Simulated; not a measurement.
# LaRhO3 (Pnma): G0W0 under other settings

A base run on LaRhO3 (Pnma), then changed inputs.

Method: G0W0 on LDA, plane waves, PAW.

**1. The starting structure**

Symmetry: Pnma, No. 62, orthorhombic system. The conventional cell has a = 5.700 Å, b = 7.897 Å, c = 5.524 Å, α = 90.00°, β = 90.00°, γ = 90.00°. La has 8 O at 2.37 to 2.75 Å nearest. Rh has 6 O at 2.04 to 2.07 Å nearest. Nearest to O lie 2 Rh at 2.05 to 2.07 Å and 3 La at 2.40 to 2.75 Å. O has 2 Rh at 2.04 Å and 2 La at 2.37 to 2.48 Å nearest. Farther neighbours and most contacts between anions are not listed.

The cell and positions come from the Crystallography Open Database and are kept as given unless a step says otherwise. Spin-orbit coupling is left out unless a step names it. The default PAW set here is soft_2. Its files were made with PBE.

**2. The base run: 2×2×2 mesh, 434 empty bands, screening to 84 eV**

G0W0 replaces the xc potential by the self-energy, built once from these orbitals. Only a window of levels is corrected, while the sums run over the empty bands that the input names.

File input.yaml:

```yaml
crystal:
  lattice:
    - [5.7005, 0.0, 0.0]
    - [0.0, 7.8968, 0.0]
    - [0.0, 0.0, 5.5242]
  atoms:
    - { symbol: La, position: [0.44296, 0.25, 0.51397] }
    - { symbol: La, position: [0.05704, 0.75, 0.01397] }
    - { symbol: La, position: [0.94296, 0.25, 0.98603] }
    - { symbol: La, position: [0.55704, 0.75, 0.48603] }
    - { symbol: Rh, position: [0.0, 0.0, 0.5] }
    - { symbol: Rh, position: [0.5, 0.0, 0.0] }
    - { symbol: Rh, position: [0.5, 0.5, 0.0] }
    - { symbol: Rh, position: [0.0, 0.5, 0.5] }
    - { symbol: O, position: [0.2022, 0.0475, 0.803] }
    - { symbol: O, position: [0.2978, 0.9525, 0.303] }
    - { symbol: O, position: [0.7022, 0.4525, 0.697] }
    - { symbol: O, position: [0.7978, 0.5475, 0.197] }
    - { symbol: O, position: [0.7978, 0.9525, 0.197] }
    - { symbol: O, position: [0.7022, 0.0475, 0.697] }
    - { symbol: O, position: [0.2978, 0.5475, 0.303] }
    - { symbol: O, position: [0.2022, 0.4525, 0.803] }
    - { symbol: O, position: [0.0204, 0.25, 0.4082] }
    - { symbol: O, position: [0.4796, 0.75, 0.9082] }
    - { symbol: O, position: [0.5204, 0.25, 0.0918] }
    - { symbol: O, position: [0.9796, 0.75, 0.5918] }
kpoints:
  mp_grid: { grid: [2, 2, 2] }
hamiltonian:
  xc: lda
scf:
  occupations: { method: fixed }
gw:
  n_empty_bands: 434
  ecut_chi: 84
  qp_bands: [v4, c4]
  qp_kpoints: band_edges
  screening: { model: contour_deformation }
```

On the command line:

```bash
dft run input.yaml --threads 24 --pin off --max-ram 82944MiB --backend cuda --events-out ev --progress --plain --runs-dir out --devices 1 --max-vram 78GiB
```

Numbers of over 12 decimals in the logs are rounded to 6 here.

Output:

```text
GPUs: using 1 of 1 available (devices: 1).
Engine: dft, aarch64-unknown-linux-gnu
Pseudopotentials: kind: paw
Pseudopotential: La, paw, valence charge 11, recommended cutoff 420 eV (normal), La.paw
Pseudopotential: Rh, paw, valence charge 17, recommended cutoff 420 eV (normal), Rh.paw
Pseudopotential: O, paw, valence charge 6, recommended cutoff 420 eV (normal), O.paw
Functional definition: SPW92
  exchange = slater_x
  correlation = pw_c
[...]
Crystal: 20 atoms, lattice volume = 248.676 Å³
Basis set: ecut = 420 eV, 4875 PW (Γ)
Bands: 112, of which v1, the nominal top of the filled ones, is band 92 counted from 1 (91 counted from 0)
Symmetry: 8 space group operations
Space group: Pnma (ITA 62), of the structure as read, at distance tolerance 6.3e-5 Å
k-points: 8
Non-local potential: La, projectors of the file, l = 0: 3, l = 1: 2, l = 2: 2, l = 3: 3
Non-local potential: Rh, projectors of the file, l = 0: 3, l = 1: 2, l = 2: 2, l = 3: 1
Non-local potential: O, projectors of the file, l = 0: 2, l = 1: 2, l = 2: 1
PAW form: soft (Blöchl's): semilocal exchange-correlation on the pseudo side does not see the compensation charge
PAW frozen core: La, regenerated for the run's functional, and the local potential with it (the file was generated under x = pbe(κ = 0.804, μ = 0.219515), c = pbe(β = 0.066725))
PAW frozen core: Rh, regenerated for the run's functional, and the local potential with it (the file was generated under x = pbe(κ = 0.804, μ = 0.219515), c = pbe(β = 0.066725))
PAW frozen core: O, regenerated for the run's functional, and the local potential with it (the file was generated under x = pbe(κ = 0.804, μ = 0.219515), c = pbe(β = 0.066725))
PAW one-centre angular grid: La, 590 points (default); XC on 64 Gauss nodes
PAW one-centre angular grid: Rh, 590 points (default); XC on 64 Gauss nodes
PAW one-centre angular grid: O, 110 points (default); XC on 64 Gauss nodes
Initial density: superposition of atomic densities (neutral atoms: chi_scale 0, normalization atom), corrected by the library's trained network
Initial wavefunctions: pseudopotential atomic-orbital guess
[...]
Functional: x = slater, c = lda
SCF iter   1: F=—  HF=-56096.789886 eV  |F-HF|=—  |Δ(HF+E_count)|=         —  Δρ=1.88e-2  dr2=7.38e-1  ethr=1.77e-3  ⟨swp⟩=4.0  Hψ=2765  notcnv=0  defer=132
preconditioner: auto → Resta (q_TF=auto, 2.595 Å⁻¹)  ε∞=8.1  [insulator: Δε(μ)=0.567 eV  Ē_g=10.616 eV  n_scr=66 (ndim 8)  ℏωp=28.3 eV  f_vac=0.000  ε∞_Penn≈8.1]
SCF iter   2: F=—  HF=-56096.623259 eV  |F-HF|=—  |Δ(HF+E_count)|=   1.67e-1  Δρ=6.68e-3  dr2=6.69e-2  ethr=4.01e-4  ⟨swp⟩=2.5  Hψ=1631  notcnv=0  defer=130
SCF iter   3: F=—  HF=-56096.611223 eV  |F-HF|=—  |Δ(HF+E_count)|=   1.20e-2  Δρ=3.14e-3  dr2=1.42e-2  ethr=3.63e-5  ⟨swp⟩=2.1  Hψ=1229  notcnv=0  defer=140
SCF iter   4: F=—  HF=-56096.608345 eV  |F-HF|=—  |Δ(HF+E_count)|=   2.88e-3  Δρ=1.52e-3  dr2=4.16e-3  ethr=7.71e-6  ⟨swp⟩=2.0  Hψ=1482  notcnv=0  defer=140
SCF iter   5: F=—  HF=-56096.607339 eV  |F-HF|=—  |Δ(HF+E_count)|=   1.01e-3  Δρ=3.55e-4  dr2=2.97e-4  ethr=2.26e-6  ⟨swp⟩=2.0  Hψ=1250  notcnv=0  defer=140
SCF iter   6: F=—  HF=-56096.607291 eV  |F-HF|=—  |Δ(HF+E_count)|=   4.76e-5  Δρ=8.06e-5  dr2=1.68e-5  ethr=1.62e-7  ⟨swp⟩=2.0  Hψ=1405  notcnv=0  defer=117
SCF iter   7: F=—  HF=-56096.607290 eV  |F-HF|=—  |Δ(HF+E_count)|=   1.38e-6  Δρ=4.60e-5  dr2=4.50e-6  ethr=9.11e-9  ⟨swp⟩=2.0  Hψ=1425  notcnv=0  defer=113
SCF iter   8: F=—  HF=-56096.607289 eV  |F-HF|=—  |Δ(HF+E_count)|=   8.32e-7  Δρ=7.97e-6  dr2=1.49e-7  ethr=2.45e-9  ⟨swp⟩=2.1  Hψ=1202  notcnv=0  defer=113
SCF iter   9: F=-56096.607289 eV  HF=-56096.607289 eV  |F-HF|=2.80e-9  |Δ(HF+E_count)|=   1.15e-8  Δρ=1.37e-6  dr2=6.51e-9  ethr=5.43e-11  ⟨swp⟩=14.1  Hψ=3531  notcnv=0
SCF 1 converged in 9 iterations: F = -56096.607289 eV  dr2 = 6.51e-9
[...]
NSCF: frozen V_eff on 8 k-points
[...]
SCF converged after 9 iterations
[...]
0    96     14.7096   -21.3379    -4.1304   -26.5776  0.6759    15.8684    15.8189  root
     1    89     13.0445   -29.5141     4.3748   -25.5620  0.6628    13.4561    13.4671  root
     1    90     13.0445   -29.5141     4.3748   -25.5620  0.6628    13.4561    13.4671  root
     1    91     13.4796   -29.8040     4.8236   -25.3374  0.6811    13.8306    13.8366  root
     1    92     13.4796   -29.8040     4.8236   -25.3374  0.6811    13.8306    13.8366  root
     1    93     14.4903   -21.7691    -3.6088   -26.4332  0.6919    15.6207    15.5457  root
     1    94     14.4903   -21.7691    -3.6088   -26.4332  0.6919    15.6207    15.5457  root
     1    95     15.5481   -20.6841    -4.5999   -26.4554  0.6498    16.6791    16.7196  root
[...]
7    93     14.5005   -21.3898    -3.8723   -26.3579  0.6868    15.6501    15.5962  root
     7    94     14.5005   -21.3898    -3.8723   -26.3579  0.6868    15.6501    15.5962  root
     7    95     14.5005   -21.3898    -3.8723   -26.3579  0.6868    15.6501    15.5962  root
     7    96     14.5005   -21.3898    -3.8723   -26.3579  0.6868    15.6501    15.5962  root
```

The job ended after 7.1 s (1 × NVIDIA GB200 (shared by 2 runs) with 24 threads of Arm Neoverse V2, shared host; peak memory 2 GiB).

Numbers from this step:

| Property | Result |
| --- | --- |
| bands summed | 526 |
| RPA ε∞ on this mesh (eigenvalues) | 7.591, 8.105, 8.641 |
| plane waves in the screening matrix | 431 |
| q-points in the mesh | 8 |
| G0W0 gap on the mesh | 1.097 eV |
| k of the valence top | 0, 0, 0 |
| k of the conduction bottom | 0, 0, 0 |
| starting gap on the mesh | 0.5396 eV |
| Z at the valence top | 0.6872 |
| Z at the conduction bottom | 0.6874 |
| least direct G0W0 gap on the computed points | 1.097 eV |

The gap on the mesh goes from 0.54 eV to 1.10 eV, a correction of +0.56 eV. Between the two edge states, bare exchange in place of the xc potential would open the gap by 7.22 eV, and correlation takes back 6.66 eV.

**3. Variant: larger pair-density box**

Changes to input.yaml since step 2:

```diff
@@ -33,4 +33,4 @@
 gw:
-  n_empty_bands: 434
-  ecut_chi: 84
+  n_empty_bands: 564
+  ecut_chi: 100
   qp_bands: [v4, c4]
@@ -38 +38,2 @@
   screening: { model: contour_deformation }
+  ecutfock_ratio: 2
```

Output:

```text
GPUs: using 1 of 1 available (devices: 1).
[...]
Crystal: 20 atoms, lattice volume = 248.676 Å³
Basis set: ecut = 420 eV, 4875 PW (Γ)
Bands: 112, of which v1, the nominal top of the filled ones, is band 92 counted from 1 (91 counted from 0)
[... 1 set-up line as in the run before ...]
[...]
k-points: 8
[...]
SCF iter   1: F=—  HF=-56096.789886 eV  |F-HF|=—  |Δ(HF+E_count)|=         —  Δρ=1.88e-2  dr2=7.38e-1  ethr=1.77e-3  ⟨swp⟩=4.0  Hψ=2765  notcnv=0  defer=132
[...]
SCF iter   9: F=-56096.607289 eV  HF=-56096.607289 eV  |F-HF|=2.80e-9  |Δ(HF+E_count)|=   1.15e-8  Δρ=1.37e-6  dr2=6.51e-9  ethr=5.43e-11  ⟨swp⟩=14.1  Hψ=3531  notcnv=0
SCF 1 converged in 9 iterations: F = -56096.607289 eV  dr2 = 6.51e-9
[...]
NSCF: frozen V_eff on 8 k-points
[...]
SCF converged after 9 iterations
[...]
0    96     14.7096   -21.3379    -4.2448   -26.5776  0.6735    15.7551    15.7045  root
     1    89     13.0445   -29.5141     4.2805   -25.5620  0.6601    13.3657    13.3728  root
     1    90     13.0445   -29.5141     4.2805   -25.5620  0.6601    13.3657    13.3728  root
     1    91     13.4796   -29.8040     4.7310   -25.3374  0.6788    13.7405    13.7439  root
     1    92     13.4796   -29.8040     4.7310   -25.3374  0.6788    13.7405    13.7439  root
     1    93     14.4903   -21.7691    -3.7098   -26.4332  0.6895    15.5076    15.4446  root
     1    94     14.4903   -21.7691    -3.7098   -26.4332  0.6895    15.5076    15.4446  root
     1    95     15.5481   -20.6841    -4.7240   -26.4554  0.6459    16.5566    16.5955  root
[...]
7    93     14.5005   -21.3898    -3.9772   -26.3579  0.6842    15.5368    15.4913  root
     7    94     14.5005   -21.3898    -3.9772   -26.3579  0.6842    15.5368    15.4913  root
     7    95     14.5005   -21.3898    -3.9772   -26.3579  0.6842    15.5368    15.4913  root
     7    96     14.5005   -21.3898    -3.9772   -26.3579  0.6842    15.5368    15.4913  root
```

It took 8.9 s on 1 × NVIDIA GB200 (shared by 2 runs) with 24 threads; peak memory 2.3 GiB.

The G0W0 gap on the mesh is 1.096 eV.

Against the base:

```csv
setting,base,variant
empty bands,434,564
screening cutoff (eV),84,100
ecutfock ratio,-,2
```

```csv
quantity,variant,base
starting gap on the mesh,0.540,0.540
G0W0 gap on the mesh,1.096,1.097
least direct G0W0 gap on the computed points,1.096,1.097
Z at the valence top,0.685,0.687
Z at the conduction bottom,0.684,0.687
```

**4. Variant: wider window of levels**

Changes to input.yaml since step 3:

```diff
@@ -35,5 +35,4 @@
   ecut_chi: 100
-  qp_bands: [v4, c4]
-  qp_kpoints: band_edges
+  qp_bands: [v6, c4]
+  qp_kpoints: [[0, 0, 0]]
   screening: { model: contour_deformation }
-  ecutfock_ratio: 2
```

Output:

```text
GPUs: using 1 of 1 available (devices: 1).
[...]
Crystal: 20 atoms, lattice volume = 248.676 Å³
Basis set: ecut = 420 eV, 4875 PW (Γ)
Bands: 112, of which v1, the nominal top of the filled ones, is band 92 counted from 1 (91 counted from 0)
[... 1 set-up line as in the run before ...]
[...]
k-points: 8
[...]
SCF iter   1: F=—  HF=-56096.789886 eV  |F-HF|=—  |Δ(HF+E_count)|=         —  Δρ=1.88e-2  dr2=7.38e-1  ethr=1.77e-3  ⟨swp⟩=4.0  Hψ=2765  notcnv=0  defer=132
[...]
SCF iter   9: F=-56096.607289 eV  HF=-56096.607289 eV  |F-HF|=2.80e-9  |Δ(HF+E_count)|=   1.15e-8  Δρ=1.37e-6  dr2=6.51e-9  ethr=5.43e-11  ⟨swp⟩=14.1  Hψ=3531  notcnv=0
SCF 1 converged in 9 iterations: F = -56096.607289 eV  dr2 = 6.51e-9
[...]
G₀W₀ screening: q 1/8
[... further progress lines ...]
[...]
SCF converged after 9 iterations
Free energy (F): -56096.607289 eV
[...]
Internal energy: -56096.607289 eV  (E = F + TS)
E sigma→0 (E₀):  -56096.607289 eV
Fermi energy:    13.716830 eV
[...]
--- Band table (eV; the first three rows and the last of 8) ---
[...]
--- G₀W₀: contour deformation, 8 samples at zero and on the imaginary axis and 1 off it, 8 q-points, 564 empty bands' worth ---
  eigenvalues of the whole cell's RPA ε∞ on this k-mesh (on a slab, of 1 + 4πα/V) = 7.5350, 8.0711, 8.5954; static W/v taken at q = 0 is 0.125667
    ik  band        ε_KS         Σx   Σc(E_QP)       V_xc       Z   E_QP_lin       E_QP  E_QP is
     0    87     12.7909   -28.9964     3.2958   -26.1334  0.6551    13.2116    13.2236  root
     0    88     12.8227   -28.2652     2.4631   -26.3206  0.6665    13.3343    13.3412  root
     0    89     13.0831   -30.1436     4.9482   -25.4675  0.6527    13.3491    13.3551  root
     0    90     13.2439   -29.8766     4.9676   -25.1682  0.6645    13.4983    13.5031  root
     0    91     13.4912   -29.5620     4.2374   -25.6466  0.6800    13.8079    13.8132  root
     0    92     13.7168   -30.1698     4.5517   -25.9186  0.6851    14.0135    14.0174  root
     0    93     14.2565   -23.5462    -2.1138   -26.5170  0.6844    15.1383    15.1135  root
     0    94     14.2931   -23.1188    -2.2954   -26.2834  0.6864    15.1866    15.1623  root
     0    95     14.3971   -23.5831    -2.0871   -26.5226  0.6877    15.2910    15.2495  root
     0    96     14.7096   -21.3379    -4.2448   -26.5776  0.6735    15.7551    15.7045  root
```

Elapsed: 6 s, on 1 × NVIDIA GB200 (shared by 2 runs) with 24 threads; peak memory 2 GiB; 23 s of CPU time.

Absolute levels on the run's own zero. QP, by row:

| k index | band | KS (eV) | Sigma_x (eV) | Sigma_c (eV) | Vxc (eV) | Z | QP linearised (eV) | QP (eV) | source | doubts |
| --- | --- | --- | --- | --- | --- | --- | --- | --- | --- | --- |
| 0 | 87 | 12.79 | -29 | 3.296 | -26.13 | 0.6551 | 13.21 | 13.22 | root |  |
| 0 | 88 | 12.82 | -28.27 | 2.463 | -26.32 | 0.6665 | 13.33 | 13.34 | root |  |
| 0 | 89 | 13.08 | -30.14 | 4.948 | -25.47 | 0.6527 | 13.35 | 13.36 | root |  |
| 0 | 90 | 13.24 | -29.88 | 4.968 | -25.17 | 0.6645 | 13.5 | 13.5 | root |  |
| 0 | 91 | 13.49 | -29.56 | 4.237 | -25.65 | 0.68 | 13.81 | 13.81 | root |  |
| 0 | 92 | 13.72 | -30.17 | 4.552 | -25.92 | 0.6851 | 14.01 | 14.02 | root |  |
| 0 | 93 | 14.26 | -23.55 | -2.114 | -26.52 | 0.6844 | 15.14 | 15.11 | root |  |
| 0 | 94 | 14.29 | -23.12 | -2.295 | -26.28 | 0.6864 | 15.19 | 15.16 | root |  |
| 0 | 95 | 14.4 | -23.58 | -2.087 | -26.52 | 0.6877 | 15.29 | 15.25 | root |  |
| 0 | 96 | 14.71 | -21.34 | -4.245 | -26.58 | 0.6735 | 15.76 | 15.7 | root |  |

Against the base:

```csv
setting,base,variant
empty bands,434,564
screening cutoff (eV),84,100
levels asked,v4 to c4,v6 to c4
points asked,band edges,"[[0, 0, 0]]"
```

**5. Results**

```yaml
base: 1.10 eV, 7.1 s
larger_pair_density_box: 1.10 eV, 8.9 s
wider_window_of_levels: direct gap at the listed points 1.10 eV, 6 s
```

Larger pair-density box: the gap moves by −0.001 eV. The variant differs from the base in empty bands, screening cutoff and ecutfock ratio together, so the change can't be laid to one of them. Wider window of levels: only the listed points were computed; the least direct gap there is 1.10 eV, with empty bands, screening cutoff, levels asked and points asked changed against the base. All runs here use a coarse mesh and modest cutoffs; they test settings and are not final values. The 2×2×2 mesh is coarse for this cell (its supercell is 11 Å along the shortest edge). The RPA ε∞ on it, from the LDA start, is 7.59, 8.11 and 8.64; such meshes misread the long-range screening, most where the gap is narrow. Empty 4f levels lie among the conduction bands. Their place in the start is unsure; it enters the screening, and the edge itself where they lie low. The runs have no spin polarisation. For a closed low-spin shell that is the natural state; where a d or f shell is open it is a constraint, and the gap is then not the crystal's own. With d states at the gap, one-shot GW leans hard on its start. The many-body steps are scalar-relativistic: spin-orbit coupling is not in them.

[Paths, hosts, dates, memory and timing lines, banners, echoed tables and standing remarks are left out of the program output.]

[Logs are printed without paths, hosts, clocks, repeated set-up lines and the standing remarks that a program may print on its own settings, such as how far it seeks lower states.]

[Runs of the session that timed out or met a known fault of the program may be left out.]

[Cells called generated may have been cut or substituted from an entry of the Crystallography Open Database or the Materials Project.]

[Hosts, paths, dates, database ids (printed as entryN), source tags and the programs' standing remarks are cut or masked in the printed files.]
